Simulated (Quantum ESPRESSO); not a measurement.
# Bands by layer and vacuum level of monolayer T-PbI2, part 6 of 6

Wanted: the bands by layer, the work function or ionisation potential, and valence spectra of monolayer T-PbI2.

Quantum ESPRESSO 7.5; DFT, PBEsol, plane waves, ultrasoft GBRV pseudopotentials, scalar-relativistic (the session's first sound run).

So far. Step 2 (The crystal that the slab is cut from): At this level the gap is 2.12 eV on the k-mesh of the self-consistent run, which can miss the band edges.

## Step 9: With spin–orbit coupling

Level of this step: DFT, PBEsol, plane waves, norm-conserving PseudoDojo pseudopotentials, with spin-orbit coupling (Quantum ESPRESSO).

The bands are solved at chosen points on the fixed potential.

bands.in

```
&control
  calculation = 'bands'
  prefix = 'pes'
  outdir = './tmp'
  pseudo_dir = './pp'
  verbosity = 'high'
/
&system
  ibrav = 0
  nat = 3
  ntyp = 2
  ecutwfc = 70.0
  ecutrho = 280.0
  occupations = 'smearing'
  nbnd = 46
  smearing = 'fd'
  degauss = 0.00147
  noncolin = .true.
  lspinorb = .true.
/
&electrons
  conv_thr = 1.8e-08
  mixing_beta = 0.3
  electron_maxstep = 120
  mixing_mode = 'local-TF'
  diago_full_acc = .true.
/
ATOMIC_SPECIES
I 126.9045 I.upf
Pb 207.2000 Pb.upf
CELL_PARAMETERS angstrom
 4.554999710 0.000000000 0.000000000
 -2.277499860 3.944743630 0.000000000
 0.000000000 0.000000000 18.697809220
ATOMIC_POSITIONS crystal
I 0.333333330 0.666666670 0.598584380
Pb 0.000000000 0.000000000 0.500000000
I 0.666666670 0.333333330 0.401415620
K_POINTS crystal
61
 0.33333333 0.33333333 0.00000000 1
 0.31666667 0.31666667 0.00000000 1
 0.30000000 0.30000000 0.00000000 1
 0.28333333 0.28333333 0.00000000 1
 0.26666667 0.26666667 0.00000000 1
 0.25000000 0.25000000 0.00000000 1
 ! [... 53 more points ...]
 0.34166667 0.31666667 0.00000000 1
 0.33333333 0.33333333 0.00000000 1
```

Started as:

```sh
$ OMP_NUM_THREADS=1 mpirun -n 4 pw.x -nk 4 -in bands.in > bands.out
```

The log of the run:

```text
[banner, memory and clock lines left out]
Program PWSCF v.7.5 starts

          URL

     Atomic positions and unit cell read from directory:
     ./tmp/pes.save/

     Message from routine setup:
     using ibrav=0 with symmetry is DISCOURAGED, use correct ibrav instead

     G-vector sticks info

     bravais-lattice index     =            0
     lattice parameter (alat)  =       8.6077  a.u.
     unit-cell volume          =    2267.2242 (a.u.)^3
     number of atoms/cell      =            3
     number of atomic types    =            2
     number of electrons       =        28.00
     number of Kohn-Sham states=           46
     kinetic-energy cutoff     =      70.0000  Ry
     charge density cutoff     =     280.0000  Ry
     Exchange-correlation= PBESOL
                           (   1   4  10   8   0   0   0)
     Non magnetic calculation with spin-orbit

     celldm(1)=   8.607702  celldm(2)=   0.000000  celldm(3)=   0.000000
     celldm(4)=   0.000000  celldm(5)=   0.000000  celldm(6)=   0.000000

     crystal axes: (cart. coord. in units of alat)
               a(1) = (   1.000000   0.000000   0.000000 )
               a(2) = (  -0.500000   0.866025   0.000000 )
               a(3) = (   0.000000   0.000000   4.104898 )

     reciprocal axes: (cart. coord. in units 2 pi/alat)
               b(1) = (  1.000000  0.577351 -0.000000 )
               b(2) = (  0.000000  1.154701  0.000000 )
               b(3) = (  0.000000 -0.000000  0.243611 )

     PseudoPot. # 1 for I  read from file:
     ./pp/I.upf
     Pseudo is Norm-conserving + core correction, Zval =  7.0
     Generated using ONCVPSP code by D. R. Hamann
     Using radial grid of 1210 points, 10 beta functions with:
                l(1) =   0
                l(2) =   0
                l(3) =   1
                l(4) =   1
                l(5) =   1
                l(6) =   1
                l(7) =   2
                l(8) =   2
                l(9) =   2
               l(10) =   2

     PseudoPot. # 2 for Pb read from file:
     ./pp/Pb.upf
     Pseudo is Norm-conserving + core correction, Zval = 14.0
     Generated using ONCVPSP code by D. R. Hamann
     Using radial grid of 1760 points, 10 beta functions with:
                l(1) =   0
                l(2) =   0
                l(3) =   1
                l(4) =   1
                l(5) =   1
                l(6) =   1
                l(7) =   2
                l(8) =   2
                l(9) =   2
               l(10) =   2

     atomic species   valence    mass     pseudopotential
     I                 7.00   126.90450     I ( 1.00)
     Pb               14.00   207.20000     Pb( 1.00)

     12 Sym. Ops., with inversion, found

                                    s                        frac. trans.

      isym =  1     identity

 cryst.   s( 1) = (     1          0          0      )
                  (     0          1          0      )
                  (     0          0          1      )

 cart.    s( 1) = (  1.0000000  0.0000000  0.0000000 )
                  (  0.0000000  1.0000000  0.0000000 )
                  (  0.0000000  0.0000000  1.0000000 )

      isym =  2     180 deg rotation - cart. axis [1,0,0]

 cryst.   s( 2) = (     1          0          0      )
                  (    -1         -1          0      )
                  (     0          0         -1      )

 cart.    s( 2) = (  1.0000000  0.0000000  0.0000000 )
                  (  0.0000000 -1.0000000  0.0000000 )
                  (  0.0000000  0.0000000 -1.0000000 )

      isym =  3     120 deg rotation - cryst. axis [0,0,1]

 cryst.   s( 3) = (     0          1          0      )
                  (    -1         -1          0      )
                  (     0          0          1      )

 cart.    s( 3) = ( -0.5000000 -0.8660258  0.0000000 )
                  (  0.8660250 -0.5000000  0.0000000 )
                  (  0.0000000  0.0000000  1.0000000 )

      isym =  4     120 deg rotation - cryst. axis [0,0,-1]

 cryst.   s( 4) = (    -1         -1          0      )
                  (     1          0          0      )
                  (     0          0          1      )

 cart.    s( 4) = ( -0.5000000  0.8660258  0.0000000 )
                  ( -0.8660250 -0.5000000  0.0000000 )
                  (  0.0000000  0.0000000  1.0000000 )

      isym =  5     180 deg rotation - cryst. axis [0,1,0]

 cryst.   s( 5) = (    -1         -1          0      )
[...]
cart.    s( 5) = ( -0.5000000 -0.8660258  0.0000000 )
[...]
isym =  6     180 deg rotation - cryst. axis [1,1,0]

 cryst.   s( 6) = (     0          1          0      )
[...]
cart.    s( 6) = ( -0.5000000  0.8660258  0.0000000 )
[...]
isym =  7     inversion

 cryst.   s( 7) = (    -1          0          0      )
[...]
cart.    s( 7) = ( -1.0000000 -0.0000000  0.0000000 )
[...]
isym =  8     inv. 180 deg rotation - cart. axis [1,0,0]

 cryst.   s( 8) = (    -1          0          0      )
[...]
cart.    s( 8) = ( -1.0000000 -0.0000000  0.0000000 )
[...]
isym =  9     inv. 120 deg rotation - cryst. axis [0,0,1]

 cryst.   s( 9) = (     0         -1          0      )
[...]
cart.    s( 9) = (  0.5000000  0.8660258  0.0000000 )
[...]
isym = 10     inv. 120 deg rotation - cryst. axis [0,0,-1]

 cryst.   s(10) = (     1          1          0      )
[...]
cart.    s(10) = (  0.5000000 -0.8660258  0.0000000 )
[...]
isym = 11     inv. 180 deg rotation - cryst. axis [0,1,0]

 cryst.   s(11) = (     1          1          0      )
                  (     0         -1          0      )
                  (     0          0          1      )

 cart.    s(11) = (  0.5000000  0.8660258  0.0000000 )
                  (  0.8660250 -0.5000000  0.0000000 )
                  (  0.0000000  0.0000000  1.0000000 )

      isym = 12     inv. 180 deg rotation - cryst. axis [1,1,0]

 cryst.   s(12) = (     0         -1          0      )
                  (    -1          0          0      )
                  (     0          0          1      )

 cart.    s(12) = (  0.5000000 -0.8660258  0.0000000 )
                  ( -0.8660250 -0.5000000  0.0000000 )
                  (  0.0000000  0.0000000  1.0000000 )

   Cartesian axes

     site n.     atom                  positions (alat units)
         1        I      tau(   1) = (  -0.0000000   0.5773500   2.4571278  )
         2        Pb     tau(   2) = (   0.0000000   0.0000000   2.0524490  )
         3        I      tau(   3) = (   0.5000000   0.2886750   1.6477702  )

[...]
k(   16) = (   0.0833333   0.1443376   0.0000000), wk =   0.0163934
[...]
cryst. coord.
[...]
k(   54) = (   0.3916667   0.2166667   0.0000000), wk =   0.0163934
        k(   55) = (   0.3833333   0.2333333   0.0000000), wk =   0.0163934
        k(   56) = (   0.3750000   0.2500000   0.0000000), wk =   0.0163934
        k(   57) = (   0.3666667   0.2666667   0.0000000), wk =   0.0163934
        k(   58) = (   0.3583333   0.2833333   0.0000000), wk =   0.0163934
        k(   59) = (   0.3500000   0.3000000   0.0000000), wk =   0.0163934
        k(   60) = (   0.3416667   0.3166667   0.0000000), wk =   0.0163934
        k(   61) = (   0.3333333   0.3333333   0.0000000), wk =   0.0163934

     Dense  grid:   179289 G-vectors     FFT dimensions: (  45,  45, 192)

     Dynamical RAM for                 wfc:      31.48 MB

     Dynamical RAM for     wfc (w. buffer):      31.48 MB

     Dynamical RAM for           str. fact:       5.47 MB

     Dynamical RAM for           local pot:       0.00 MB

     Dynamical RAM for          nlocal pot:      34.90 MB

     Dynamical RAM for                qrad:       7.04 MB

     Dynamical RAM for          rho,v,vnew:      68.42 MB

     Dynamical RAM for           G-vectors:      11.63 MB

     Dynamical RAM for          h,s,v(r/c):       0.39 MB

     Dynamical RAM for          <psi|beta>:       0.14 MB

     Dynamical RAM for                 psi:      62.96 MB

     Dynamical RAM for                hpsi:      62.96 MB

     Dynamical RAM for      wfcinit/wfcrot:      47.27 MB

     The potential is recalculated from file :
     ./tmp/pes.save/charge-density

     Starting wfcs are   34 randomized atomic wfcs +   12 random wfcs

     Band Structure Calculation
     Davidson diagonalization with overlap

     Computing kpt #:     1  of    16 on this pool

     Computing kpt #:     2  of    16 on this pool

     Computing kpt #:     3  of    16 on this pool

     Computing kpt #:     4  of    16 on this pool

     Computing kpt #:     5  of    16 on this pool

     Computing kpt #:     6  of    16 on this pool

     Computing kpt #:     7  of    16 on this pool

     Computing kpt #:     8  of    16 on this pool

     Computing kpt #:     9  of    16 on this pool

     Computing kpt #:    10  of    16 on this pool

     Computing kpt #:    11  of    16 on this pool

     Computing kpt #:    12  of    16 on this pool

     Computing kpt #:    13  of    16 on this pool

     Computing kpt #:    14  of    16 on this pool

     Computing kpt #:    15  of    16 on this pool

     Computing kpt #:    16  of    16 on this pool

     ethr =  6.43E-11,  avg # of iterations = 62.2

     End of band structure calculation

          k = 0.3333 0.5774 0.0000 ( 22410 PWs)   bands (ev):

   -19.7321 -19.7321 -19.7307 -19.7307 -17.1843 -17.1843 -17.1801 -17.1801
   -17.1374 -17.1374 -13.7844 -13.7844 -13.7774 -13.7774  -9.7881  -9.7881
    -5.3135  -5.3135  -5.2107  -5.2107  -5.0029  -5.0029  -3.6127  -3.6127
    -3.4859  -3.4859  -2.6486  -2.6486   0.7616   0.7616   1.6949   1.6949
     2.1847   2.1847   4.5535   4.5535   4.8812   4.8812   4.9640   4.9640
     5.2152   5.2152   5.8646   5.8646   6.0314   6.0314

          k = 0.3167 0.5485 0.0000 ( 22400 PWs)   bands (ev):

   -19.7323 -19.7323 -19.7305 -19.7305 -17.1858 -17.1858 -17.1785 -17.1785
   -17.1375 -17.1375 -13.8012 -13.8012 -13.7649 -13.7649  -9.7849  -9.7849
    -5.3221  -5.3221  -5.2122  -5.2122  -4.9746  -4.9746  -3.6265  -3.6265
    -3.4710  -3.4710  -2.6488  -2.6488   0.7548   0.7548   1.6935   1.6935
     2.1738   2.1738   4.5058   4.5058   4.7913   4.7913   5.0227   5.0227
     5.2194   5.2194   5.8740   5.8740   6.1039   6.1039

          k = 0.3000 0.5196 0.0000 ( 22362 PWs)   bands (ev):

   -19.7327 -19.7327 -19.7301 -19.7301 -17.1879 -17.1879 -17.1759 -17.1759
   -17.1375 -17.1375 -13.8270 -13.8270 -13.7527 -13.7527  -9.7747  -9.7747
    -5.3413  -5.3413  -5.2046  -5.2046  -4.9081  -4.9081  -3.6567  -3.6567
    -3.4373  -3.4373  -2.6477  -2.6477   0.7346   0.7346   1.6897   1.6897
     2.1445   2.1445   4.4273   4.4273   4.6368   4.6368   5.0287   5.0287
     5.2210   5.2210   5.8842   5.8842   6.1372   6.1372

          k = 0.2833 0.4907 0.0000 ( 22360 PWs)   bands (ev):

   -19.7330 -19.7330 -19.7297 -19.7297 -17.1897 -17.1897 -17.1733 -17.1733
[...]
5.1944   5.1944   5.8842   5.8842   5.9674   5.9674

          k = 0.2667 0.4619 0.0000 ( 22367 PWs)   bands (ev):

[...]
5.1198   5.1198   5.7909   5.7909   5.9023   5.9023

          k = 0.2500 0.4330 0.0000 ( 22379 PWs)   bands (ev):

[...]
4.9982   4.9982   5.6355   5.6355   5.9426   5.9426

          k = 0.2333 0.4041 0.0000 ( 22395 PWs)   bands (ev):

[...]
4.8470   4.8470   5.5026   5.5026   5.9959   5.9959

          k = 0.2167 0.3753 0.0000 ( 22403 PWs)   bands (ev):

[...]
4.6864   4.6864   5.3946   5.3946   5.9796   5.9796

          k = 0.2000 0.3464 0.0000 ( 22429 PWs)   bands (ev):

[...]
4.5481   4.5481   5.3060   5.3060   5.8315   5.8315

          k = 0.1833 0.3175 0.0000 ( 22437 PWs)   bands (ev):

[...]
4.4981   4.4981   5.2236   5.2236   5.7120   5.7120

          k = 0.1667 0.2887 0.0000 ( 22433 PWs)   bands (ev):

[...]
4.5134   4.5134   5.1333   5.1333   5.6292   5.6292

          k = 0.1500 0.2598 0.0000 ( 22477 PWs)   bands (ev):

[...]
4.5574   4.5574   5.0303   5.0303   5.5724   5.5724

          k = 0.1333 0.2309 0.0000 ( 22473 PWs)   bands (ev):

[...]
4.6053   4.6053   4.9223   4.9223   5.4997   5.4997

          k = 0.1167 0.2021 0.0000 ( 22471 PWs)   bands (ev):

[...]
4.6254   4.6254   4.8304   4.8304   5.4330   5.4330

          k = 0.1000 0.1732 0.0000 ( 22483 PWs)   bands (ev):

[...]
4.5764   4.5764   4.7874   4.7874   5.4008   5.4008

          k = 0.0833 0.1443 0.0000 ( 22453 PWs)   bands (ev):

[...]
4.4876   4.4876   4.7695   4.7695   5.4042   5.4042

[...]
k = 0.3917 0.4763 0.0000 ( 22354 PWs)   bands (ev):

[...]
5.2211   5.2211   5.8166   5.8166   6.1387   6.1387

          k = 0.3833 0.4907 0.0000 ( 22362 PWs)   bands (ev):

[...]
5.2204   5.2204   5.8502   5.8502   6.1647   6.1647

          k = 0.3750 0.5052 0.0000 ( 22368 PWs)   bands (ev):

[...]
5.2219   5.2219   5.8727   5.8727   6.1850   6.1850

          k = 0.3667 0.5196 0.0000 ( 22374 PWs)   bands (ev):

[...]
5.2224   5.2224   5.8829   5.8829   6.1813   6.1813

          k = 0.3583 0.5340 0.0000 ( 22386 PWs)   bands (ev):

[...]
5.2213   5.2213   5.8823   5.8823   6.1390   6.1390

          k = 0.3500 0.5485 0.0000 ( 22392 PWs)   bands (ev):

[...]
5.2189   5.2189   5.8753   5.8753   6.0860   6.0860

          k = 0.3417 0.5629 0.0000 ( 22386 PWs)   bands (ev):

[...]
-5.3166  -5.3166  -5.2107  -5.2107  -4.9953  -4.9953  -3.6163  -3.6163
    -3.4820  -3.4820  -2.6488  -2.6488   0.7599   0.7599   1.6945   1.6945
     2.1818   2.1818   4.5305   4.5305   4.8683   4.8683   4.9839   4.9839
     5.2164   5.2164   5.8677   5.8677   6.0465   6.0465

          k = 0.3333 0.5774 0.0000 ( 22410 PWs)   bands (ev):

   -19.7321 -19.7321 -19.7307 -19.7307 -17.1843 -17.1843 -17.1801 -17.1801
   -17.1374 -17.1374 -13.7844 -13.7844 -13.7774 -13.7774  -9.7881  -9.7881
    -5.3135  -5.3135  -5.2107  -5.2107  -5.0029  -5.0029  -3.6127  -3.6127
    -3.4859  -3.4859  -2.6486  -2.6486   0.7616   0.7616   1.6949   1.6949
     2.1847   2.1847   4.5535   4.5535   4.8812   4.8812   4.9640   4.9640
     5.2152   5.2152   5.8646   5.8646   6.0314   6.0314

     XML data file, pseudopotentials, collected wavefunctions

                                        0.00s GPU  (    1046 calls)
```

Wall time 17 min (4 MPI ranks of Arm Neoverse N1, shared host); 69 min of CPU time.

Numbers from this step:

* gap on the path: 1.722 eV
* least direct gap on the path: 1.996 eV
* valence top on path: 0.006 eV

Electronic bands along the path, in eV, zero at the valence-band maximum; v1 is the highest filled band, c1 the lowest empty one:

| point | v4 | v3 | v2 | v1 | c1 | c2 |
| --- | --- | --- | --- | --- | --- | --- |
| K | -0.99 | -0.99 | -0.15 | -0.15 | 3.26 | 3.26 |
| halfway | -0.72 | -0.72 | -0.05 | -0.05 | 2.75 | 2.75 |
| Γ | -0.39 | -0.39 | -0.27 | -0.27 | 1.73 | 1.73 |
| halfway | -0.58 | -0.58 | -0.10 | -0.10 | 2.51 | 2.51 |
| M | -0.63 | -0.63 | -0.47 | -0.47 | 2.76 | 2.76 |
| halfway | -0.81 | -0.81 | -0.26 | -0.26 | 3.09 | 3.09 |
| K | -0.99 | -0.99 | -0.15 | -0.15 | 3.26 | 3.26 |

The path shows an indirect gap of 1.72 eV (valence top between K and Γ, conduction bottom at Γ). The least direct gap is 2.00 eV.

## Step 10: Summary of results

```
ionisation potential          : 6.34 eV
electron affinity (Kohn–Sham) : 3.92 eV
```

In words: The valence top of monolayer T-PbI2 lies 6.34 eV below the vacuum and the lowest empty level 3.92 eV without spin–orbit coupling (6.20 and 4.47 eV with it). The gap on the path is indirect, from a point between K and Γ to Γ; with spin–orbit coupling it is indirect, from a point between K and Γ to Γ, 1.72 eV. The scalar-relativistic gap is 0.33 eV wider than in the crystal as given, the usual direction, since the bands that disperse along the stacking narrow in few sheets; relaxation of the sheet may add to it. Where the k-mesh misses a band edge that the path finds, ionisation potential and affinity are moved to the path's edges (step: bands potential). The affinity uses the Kohn–Sham gap, which is too small, so the true affinity is lower and the true ionisation potential usually higher.

[Logs are printed without paths, hosts, clocks, repeated set-up lines and the standing remarks that a program may print on its own settings, such as how far it seeks lower states.]

[Hosts, paths, dates, database ids (printed as entryN), source tags and the programs' standing remarks are cut or masked in the printed files.]

[Maps of the electrostatic potential energy from the unnamed code leave out the sawtooth potential of an applied field or a dipole correction, so their vacuum need not be flat; work functions include it.]
